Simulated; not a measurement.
# Bands by layer and vacuum level of the (001) face of TiS2 (9-atom slab), part 3 of 3

Wanted: the bands by layer, the work function or ionisation potential, and valence spectra of the (001) face of TiS2 (9-atom slab).

DFT, PBE, plane-wave PAW, default files, scalar-relativistic.

So far, work function, upper face (eV): step 3 (relaxation) 5.78.

## (4) Bands by layer (continued)

From the Fermi level. Planar mean, electrostatic potential against z:

```
z (Å)  planar mean, electrostatic potential (eV)
    0                                       5.78
    1                                       5.78
    2                                       5.78
    3                                       5.78
    4                                       5.77
    5                                       5.74
    6                                       4.91
    7                                      -5.17
    8                                      -6.19
    9                                      -8.15
   10                                      -6.52
   11                                       3.18
   12                                       5.47
   13                                      0.648
   14                                      -6.69
   15                                      -9.15
   16                                      -6.19
   17                                      -2.95
   18                                       5.29
   19                                       4.56
   20                                      -5.72
   21                                      -6.59
   22                                      -7.49
   23                                      -6.25
   24                                       3.89
   25                                       5.70
   26                                       5.77
   27                                       5.78
   28                                       5.78
   29                                       5.78
   30                                       5.78
```

The intensity has structure finer than the step of the table below, so its rows give means over 1 eV, whole bins alone (the curve runs from -15.4 to 1.43 eV). Peaks (eV: height): S K-beta -4.1: 80.2, -2.8: 99.8; S K-beta, E along x -4.1: 84.4, -2.7: 101; S K-beta, E along y -4.1: 84.4, -2.7: 101; S K-beta, E along z -2.9: 100; S L2,3 -12.1: 99.1.

Shapes are the site's partial DOS without matrix elements, which overweights lines from ligand s bands. Intensity against emission energy less the core level's binding energy, zero at the Fermi level; means over each step; values in % of the unpolarised maximum:

```
emission energy less the core level's binding energy (eV)  S K-beta  S K-beta, E along x  S K-beta, E along y  S K-beta, E along z  S L2,3  Ti L-alpha
                                                      -14     0.531                0.483                0.483                0.627    4.32       0.514
                                                      -13      1.10                0.981                0.981                 1.35    23.6        2.43
                                                      -12      1.50                 1.34                 1.34                 1.81    70.2        10.3
                                                      -11     0.907                0.863                0.863                0.995    8.48        1.92
                                                      -10     0.930                0.934                0.934                0.922    1.78       0.571
                                                       -9      1.23                 1.26                 1.26                 1.17   0.795       0.430
                                                       -8      1.83                 1.89                 1.89                 1.69   0.458       0.492
                                                       -7      3.15                 3.33                 3.33                 2.78   0.308       0.756
                                                       -6      7.64                 8.49                 8.49                 5.95   0.255        1.86
                                                       -5      32.4                 36.6                 36.6                 23.8   0.927        13.1
                                                       -4      72.5                 75.1                 75.1                 67.4    2.85        33.6
                                                       -3      86.4                 84.6                 84.6                 89.9    2.06        66.8
                                                       -2      80.9                 76.7                 76.7                 89.5    2.04        33.2
                                                       -1      52.2                 46.0                 46.0                 64.7   0.602        14.7
                                                        0      12.6                 11.9                 11.9                 13.8   0.107        4.17
```

Window up to 2.4 eV. Shell moments, by row:

```
element  shell  occupied states an atom  centre of occupied part (eV)  rms width of occupied part (eV)  centre up to the window's top (eV)  rms width up to the window's top (eV)
      S     3s                    1.793                         -11.6                            2.312                              -11.52                                  2.511
      S     3p                    4.457                        -2.869                             1.41                              -2.449                                  1.827
     Ti     4s                   0.5823                        -9.025                            4.425                              -8.218                                  5.081
     Ti    4p*                   0.2156                         -3.87                            3.086                               -2.55                                  3.418
     Ti     3d                    2.712                        -3.713                            2.746                             -0.5501                                  2.922
```

Shapes are the site's partial DOS without matrix elements, which overweights lines from ligand s bands. Emission peaks, by row:

```csv
line,energy (eV),height (%)
S K-beta,-4.05,80.42
S K-beta,-2.75,100
S K-beta,-1.8,80.51
"S K-beta, E along x",-4.05,84.45
"S K-beta, E along x",-2.7,101.1
"S K-beta, E along x",-1.75,74.46
"S K-beta, E along y",-4.05,84.45
"S K-beta, E along y",-2.7,101.1
"S K-beta, E along y",-1.75,74.46
"S K-beta, E along z",-3.95,73.41
"S K-beta, E along z",-2.9,100.1
"S K-beta, E along z",-1.85,92.82
"S L2,3",-12.05,100
Ti L-alpha,-12.05,14.15
Ti L-alpha,-4.1,39.27
Ti L-alpha,-2.75,100
```

Table of broadened DOS, unweighted empty DOS by E, zero at the Fermi level; read off at these points:

```
E (eV)  broadened DOS, unweighted empty DOS (states/eV/cell)
 -0.93                                                1.6e-5
 -0.82                                                1.2e-4
 -0.72                                                7.5e-4
 -0.62                                               0.00381
 -0.53                                                0.0159
 -0.42                                                0.0550
 -0.33                                                 0.159
 -0.23                                                 0.388
 -0.12                                                 0.812
 -0.03                                                  1.48
  0.07                                                  2.38
  0.17                                                  3.45
  0.28                                                  4.57
  0.38                                                  5.63
  0.47                                                  6.49
  0.57                                                  7.05
  0.68                                                  7.25
  0.78                                                  7.13
  0.88                                                  6.89
  0.97                                                  6.89
  1.07                                                  7.48
  1.18                                                  8.86
  1.27                                                  10.9
  1.38                                                  13.0
  1.48                                                  14.7
  1.57                                                  15.2
  1.68                                                  14.3
  1.77                                                  12.2
```

Recipe: projected DOS times atomic cross section and asymmetry factor (linear light, 10° from the polarisation), occupied states only, Fermi edge at 77 K, a Lorentzian width of 0.2 eV growing by 0.03 eV per eV of binding energy, and a resolution of 0.35 eV. Each atom is damped by exp[−depth/(λ cos θ)], θ = 30° from the normal, λ from the universal curve. Curves are cut 10 eV under the photon energy, above any shell that the free atom's threshold puts out of reach, or at the lower edge of the window: 10.9 eV at 21.2 eV, 15.4 eV at 100 eV, 15.4 eV at 1486.7 eV, 15.4 eV at 5414.7 eV and 15.4 eV at 5950 eV. A star in tables and legends marks shells that hold the states left over by the projection (0.9 % of the filled ones), a stand-in for orbitals that the files don't project on. Matrix elements of the solid and inelastic losses aren't modelled, nor non-dipole terms, which matter above 3 keV.

How the area divides among the shells (%):

| shell | 21.2 eV | 100 eV | 1486.7 eV | 5414.7 eV | 5950 eV |
| --- | --- | --- | --- | --- | --- |
| S 3s | 0.0 | 19.3 | 64.9 | 86.4 | 87.2 |
| S 3p | 78.5 | 43.5 | 29.8 | 9.1 | 8.3 |
| Ti 4s | 0.2 | 0.6 | 2.4 | 4.1 | 4.2 |
| Ti 3d | 21.3 | 36.6 | 2.7 | 0.3 | 0.3 |

Cross sections used, in Mb an electron:

```csv
shell,21.2 eV,100 eV,1486.7 eV,5414.7 eV,5950 eV
S 3s,-,0.12,9.8e-4,4.3e-5,3.4e-5
S 3p,1.1,0.13,2.5e-4,3.5e-6,2.5e-6
Ti 4s,0.081,0.022,2.3e-4,1.3e-5,1.0e-5
Ti 3d,2.5,0.44,9.2e-5,4.4e-7,3.0e-7
```

Regions along c: top from 20.9 to 27.0 Å, middle from 13.0 to 17.3 Å.

States with weight above 0.08 nearest the zero at K of the zone, within the window kept, -5.2 to 2.7 eV (levels that the program groups as degenerate share a row):

```
E (eV)  weight, total  weight, top  weight, middle
 -2.59           1.00         0.12            0.48
 -2.47           2.00         0.32            0.76
 -2.42           2.00         0.67            0.04
 -2.37           2.00         0.38            0.78
  1.10           1.00         0.44            0.02
  1.10           1.00         0.45            0.00
  1.11           1.00         0.01            0.98
  1.53           2.00         0.46            0.91
  1.58           2.00         0.88            0.01
  1.63           2.00         0.44            0.98
```

States with weight above 0.08 nearest the zero at Γ of the zone, within the window kept, -5.2 to 2.7 eV (levels that the program groups as degenerate share a row):

| E (eV) | weight, total | weight, top | weight, middle |
| --- | --- | --- | --- |
| -1.00 | 1.00 | 0.16 | 0.36 |
| -0.02 | 2.00 | 0.33 | 0.73 |
| -0.01 | 2.00 | 0.54 | 0.00 |
| 0.01 | 2.00 | 0.21 | 1.17 |
| 0.42 | 2.00 | 0.89 | 0.02 |
| 0.42 | 2.00 | 0.90 | 0.00 |
| 0.43 | 2.00 | 0.01 | 1.98 |
| 0.95 | 1.00 | 0.23 | 0.37 |
| 1.10 | 1.00 | 0.38 | 0.01 |
| 1.23 | 1.00 | 0.16 | 0.51 |

States with weight above 0.08 nearest the zero at M of the zone, within the window kept, -5.2 to 2.7 eV (levels that the program groups as degenerate share a row):

```csv
E (eV),"weight, total","weight, top","weight, middle"
-1.77,1.00,0.15,0.39
-1.44,1.00,0.17,0.39
-1.41,1.00,0.29,0.00
-1.39,1.00,0.12,0.56
0.00,1.00,0.22,0.42
0.05,1.00,0.39,0.00
0.10,1.00,0.17,0.50
1.45,1.00,0.49,0.00
1.45,1.00,0.49,0.00
1.46,1.00,0.00,1.00
```

The largest force component on a free atom is 0.017 eV/Å, so the atoms are at rest for these settings too. At the Fermi level the DOS is 1.58 states/eV a cell, and on the broadened curves Ti 3d holds 63 % of the total there.

## (5) Density and potential on the grid

The density, the localisation function and the potential are written on the grid, to look at the bonding.

input.yaml

```yaml
crystal:
  lattice:
    - [3.412, 0.0, 0.0]
    - [-1.706, 2.9548786777, 0.0]
    - [0.0, 0.0, 30.2375]
  atoms:
    - { symbol: S, position: [0.6666666667, 0.3333333333, 0.7603770142] }
    - { symbol: Ti, position: [0.0, 0.0, 0.71333282] }
    - { symbol: S, position: [0.3333333333, 0.6666666667, 0.6663589824] }
    - { symbol: S, position: [0.6666666667, 0.3333333333, 0.547085573] }
    - { symbol: Ti, position: [0.0, 0.0, 0.5] }
    - { symbol: S, position: [0.3333333333, 0.6666666667, 0.452914427] }
    - { symbol: S, position: [0.6666666667, 0.3333333333, 0.3336410176] }
    - { symbol: Ti, position: [0.0, 0.0, 0.28666718] }
    - { symbol: S, position: [0.3333333333, 0.6666666667, 0.2396229858] }
kpoints:
  mp_grid: { grid: [12, 12, 1] }
scf:
  occupations: { method: fermi_dirac, width: 0.02 }
  n_extra_bands: 9
hamiltonian:
  xc: pbe
  pseudopotentials: { kind: paw }
output:
  forces: true
  write_density: true
  write_potential: true
  elf: true
  volumetric_format: npy
```

The run is started by

```sh
dft run input.yaml --threads 4 --pin off --max-ram 12288MiB --backend cpu --events-out ev --progress --plain --runs-dir out
```

Numbers of over 12 decimals in the logs are rounded to 6 here.

Output:

```text
[...]
Crystal: 9 atoms, lattice volume = 304.856 Å³
Basis set: ecut = 420 eV, 5957 PW (Γ), exchange–correlation on 48×48×432 points (8 copies of the dense FFT grid, shifted against one another)
Bands: 45, of which v1, the nominal top of the filled ones, is band 36 counted from 1 (35 counted from 0)
Symmetry: 12 space group operations
[...]
k-points: 19 of 144
[...]
SCF iter   1: F=—  HF=-12923.096144 eV  |F-HF|=—  |Δ(HF+E_count)|=         —  Δρ=2.84e-3  dr2=4.97e-2  ethr=1.77e-3  ⟨swp⟩=7.1  Hψ=3699  notcnv=0
[...]
SCF iter   7: F=-12923.093248 eV  HF=-12923.093248 eV  |F-HF|=3.82e-9  |Δ(HF+E_count)|=   9.21e-8  Δρ=4.83e-6  dr2=9.90e-8  ethr=1.39e-10  ⟨swp⟩=14.1  Hψ=7088  notcnv=0
SCF 1 converged in 7 iterations: F = -12923.093248 eV  dr2 = 9.90e-8
[...]
SCF converged after 7 iterations
Free energy (F): -12923.093248 eV
[...]
Internal energy: -12923.090631 eV  (E = F + TS)
E sigma→0 (E₀):  -12923.091940 eV
Entropy (-TS):   -0.002617 eV (-0.291 meV/atom)
Fermi energy:    1.904958 eV
[...]
--- Forces (eV/Å), atoms counted from 1 ---
  atom   1  S     -0.00000000    -0.00000000    -0.01558157
  atom   2  Ti    -0.00000000     0.00000000     0.00288605
  atom   3  S      0.00000000     0.00000000     0.01655596
  atom   4  S     -0.00000000    -0.00000000    -0.04148987
  atom   5  Ti    -0.00000000    -0.00000000     0.00000000
  atom   6  S      0.00000000     0.00000000     0.04148987
  atom   7  S      0.00000000    -0.00000000    -0.01655596
  atom   8  Ti     0.00000000    -0.00000000    -0.00288605
  atom   9  S      0.00000000     0.00000000     0.01558157
  max |Σ_I F_I| component: 1.88e-17 eV/Å
--- Band table (eV; the first three rows and the last of 19) ---
  k-point 0: bands = [... 32 lower, 1.8969, 1.8969, 1.9115, 1.9115, 2.3277, 2.3277, 2.3278, 2.3278, ... 5 higher]
  k-point 1: bands = [... 32 lower, 1.2195, 1.4934, 1.5017, 1.5183, 2.4935, 2.4990, 2.5102, 2.7065, ... 5 higher]
  k-point 2: bands = [... 32 lower, 1.0115, 1.0216, 1.0407, 1.1923, 2.4201, 2.4409, 2.4649, 3.1210, ... 5 higher]
  k-point 18: bands = [... 32 lower, -0.5164, -0.5164, -0.4678, -0.4678, 3.0051, 3.0054, 3.0200, 3.4375, ... 5 higher]
```

It took 4.5 s on 4 threads of Arm Neoverse V2, shared host; peak memory 0.82 GiB; 18 s of CPU time.

Electrostatic potential energy in the ca plane at fractional y = 0.000, with atoms of Ti within 0.2 Å of it. With pseudopotentials it is smooth inside the atoms' cores, unlike the true potential.

Ten even steps from '0' (-35 eV) to '9' (8 eV), each cell a mean:
```
99999999999999999999861000479999999999851000
99999999999999999999874213689999999999874113
99999999999999999999887667888999999998887667
99999999999999999998888888888899999988888888
99999999999999999988788888877899999987788888
99999999999999999998888888888899999998888888
99999999999999999999886445789999999999886446
99999999999999999999873001589999999999862001
99999999999999999999861000379999999999850000
```
Columns run along c (16.0 Å, from fractional 0.00 to 0.53 of the cell; values clipped at the 3rd and 97th percentile), rows up along a (3.4 Å). Atoms in or near the plane, at fractional coordinates: Ti at (0.50, 0.00), Ti at (0.29, 0.00).

ELF in the ca plane at fractional y = 0.000, with atoms of Ti within 0.2 Å of it. It is the smooth field of the valence electrons, not physical close to the nuclei.

Ten even steps from '0' (0.00) to '9' (0.80), each cell a mean:
```
00000000000000000001116547301100000001116547
00000000000000000124423664234320000134423664
00000000000000002478873112588752001478862112
00000000000000024799997325899984002799996225
00000000000000025899997435899984003799997336
00000000000000013689985213799873002689984114
00000000000000001356742332367531000356642332
00000000000000000012215777212210000012215776
00000000000000000000016316300000000000026217
```
Columns run along c (16.0 Å, from fractional 0.00 to 0.53 of the cell), rows up along a (3.4 Å). Atoms in or near the plane, at fractional coordinates: Ti at (0.50, 0.00), Ti at (0.29, 0.00).

Valence density in the ca plane at fractional y = 0.000, with atoms of Ti within 0.2 Å of it. It is the smooth field of the valence electrons, not physical close to the nuclei.

Values in units of 1e0 e/Å³, 5 rows by 16 columns, each cell a mean:
```
0.0 0.0 0.0 0.0 0.0 0.0 0.0 0.2 4.0 1.9 0.1 0.0 0.0 0.1 1.3 4.5
0.0 0.0 0.0 0.0 0.0 0.0 0.1 0.3 0.3 0.3 0.3 0.0 0.0 0.2 0.3 0.3
0.0 0.0 0.0 0.0 0.0 0.0 0.2 0.4 0.2 0.3 0.4 0.1 0.1 0.3 0.3 0.2
0.0 0.0 0.0 0.0 0.0 0.0 0.1 0.3 0.7 0.4 0.2 0.0 0.0 0.2 0.4 0.7
0.0 0.0 0.0 0.0 0.0 0.0 0.0 0.2 5.5 2.6 0.1 0.0 0.0 0.1 1.8 6.3
```
Columns run along c (16.0 Å, from fractional 0.00 to 0.53 of the cell), rows up along a (3.4 Å). Atoms in or near the plane, at fractional coordinates: Ti at (0.50, 0.00), Ti at (0.29, 0.00).

## (6) Summary of results

- work function: 5.78 eV
- states held at the top: 0.05 eV at M (39 % on each face); 0.42 eV at Γ (45 % on each face); 0.42 eV at Γ (45 % on each face); 1.10 eV at Γ (38 % on each face)
- Ti 3d centre of the filled part above −10 eV, from the plotted curve, middle: -2.93 eV

**Reading.** The Fermi level of the (001) face of TiS2 (9-atom slab) lies 5.78 eV below the vacuum. 12 levels of weight over 0.3 between −3.0 and 2.7 eV at the labelled points keep to the outer layers (over 36 % in the top region, under 6 % in the middle), as surface states do; of these the nearest to the zero is at 0.05 eV (M). At 21.2 eV the valence spectrum has its highest listed peaks within 10.5 eV at 1.8 eV (S 3p), 2.8 eV (S 3p) and 4.0 eV (S 3p). At 1486.7 eV the valence spectrum has its highest listed peaks within 13 eV at 2.8 eV (S 3p) and 12.1 eV (S 3s). The shell named is the one with most of the intensity, cross sections included, not always the one with most states there. In the main run, from 1486.7 eV towards hard X-rays the S 3s share grows by 22 points, as its cross section falls more slowly with photon energy than those of the shells it gains on. The run has no spin polarisation and ends without a clear gap; magnetic or distorted states weren't searched for. Small or evenly spaced maxima in the DOS and spectra can be ripples of the k-mesh or the slab's few quantum-well levels.

[Logs are printed without paths, hosts, clocks, repeated set-up lines and the standing remarks that a program may print on its own settings, such as how far it seeks lower states.]

[Hosts, paths, dates, database ids (printed as entryN), source tags and the programs' standing remarks are cut or masked in the printed files.]

[Maps of the electrostatic potential energy from the program leave out the sawtooth potential of an applied field or a dipole correction, so their vacuum need not be flat; work functions include it.]
